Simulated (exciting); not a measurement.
Consider Ag3SI, space group R3.

```xyz
5
Lattice="3.4417 1.9871 2.8101 -3.4417 1.9871 2.8101 0.0000 -3.9741 2.8101" Properties=species:S:1:pos:R:3 pbc="T T T"
I     0.0000    0.0000    4.2152
Ag    3.0012   -0.3040    4.0382
Ag   -1.7639   -2.4471    4.0382
Ag   -1.2373    2.7511    4.0382
S     0.0000    0.0000    0.2689
```

Absorber: atom 2, with 2 S at 2.52 Å, 1 I at 3.02 Å and 1 I at 3.16 Å (4-fold, site symmetry 1). Method: exciting, all-electron LAPW+lo, LDA, exchange and screened direct term (singlet BSE), 3×3×3 shifted k points, 39 conduction bands, |G+q| up to 3 bohr⁻¹ (2 in the exchange term), full RPA screening with nempty = 71, Lorentzian half width 1.2 eV.

Q: Predict the Ag L₃ near-edge structure at this level.

Bound core exciton? Undecided on this mesh: the first bright state (over 5 % of the brightest) lies at 0.53 eV from the Kohn–Sham onset and at -0.32 eV from the lowest bare transition of its own mesh. Maxima (height): 8.9 eV (1.00) and 16.6 eV (0.93).

Energy from the Kohn–Sham onset, core level to the lowest empty state found on the meshes used; Im ε in relative units:

```tsv
E (eV)	Im ε
-9.5	0.03
-9.0	0.03
-8.5	0.03
-8.0	0.03
-7.5	0.04
-7.0	0.04
-6.5	0.04
-6.0	0.05
-5.5	0.05
-5.0	0.06
-4.5	0.06
-4.0	0.07
-3.5	0.08
-3.0	0.10
-2.5	0.11
-2.0	0.14
-1.5	0.17
-1.0	0.21
-0.5	0.28
0.0	0.39
0.5	0.53
1.0	0.68
1.5	0.79
2.0	0.83
2.5	0.84
3.0	0.85
3.5	0.88
4.0	0.90
4.5	0.90
5.0	0.91
5.5	0.90
6.0	0.90
6.5	0.91
7.0	0.93
7.5	0.94
8.0	0.97
8.5	0.99
9.0	1.00
9.5	1.00
10.0	1.00
10.5	0.99
11.0	0.96
11.5	0.93
12.0	0.92
12.5	0.92
13.0	0.91
13.5	0.90
14.0	0.89
14.5	0.89
15.0	0.90
15.5	0.91
16.0	0.92
16.5	0.93
17.0	0.92
17.5	0.90
18.0	0.88
18.5	0.87
19.0	0.86
19.5	0.86
```

A mesh of 27 points doesn't converge binding energies, and fine structure above the first lines is partly noise of the mesh. The kernel cutoff is low for a compact core orbital, so the effect of exchange is a lower bound. The zero comes from the unshifted 3×3×3 ground-state mesh; it is exact only where the band minimum lies on that mesh. The conduction states carry no spin here, so the exchange coupling to the spinor core hole is only partly held. This core level is treated alone, with no coupling to its spin–orbit partner. The Kohn–Sham onset, 3283 eV, is no photon energy (tabulated edge of the element: 3351 eV): the scale needs a rigid shift. Bands and screening come from semilocal DFT, whose small gap overscreens. Vibrations and energy-dependent lifetimes are left out. The structure is a published determination, not relaxed.

Wall times in the study that this comes from, which may hold more runs than are used here (exciting, LDA, LAPW, Ag3SI, 5 atoms, k-mesh 3×3×3), all on 4 MPI ranks of Intel Xeon at 2.70GHz, shared host:

| run | empty bands | runs | wall time |
| --- | --- | --- | --- |
| SCF | – | 2 | 64 to 72 s each |
| core-level BSE | 39 | 1 | 21 min |

Each time is that of one step. Some steps read the files of earlier runs, which need not all be listed here.

[Banner, clock and machine lines of the logs are left out without a mark of their own.]

[Logs are printed without paths, hosts, clocks, repeated set-up lines and the standing remarks that a program may print on its own settings, such as how far it seeks lower states.]

[Hosts, paths, dates, database ids (printed as entryN), source tags and the programs' standing remarks are cut or masked in the printed files.]
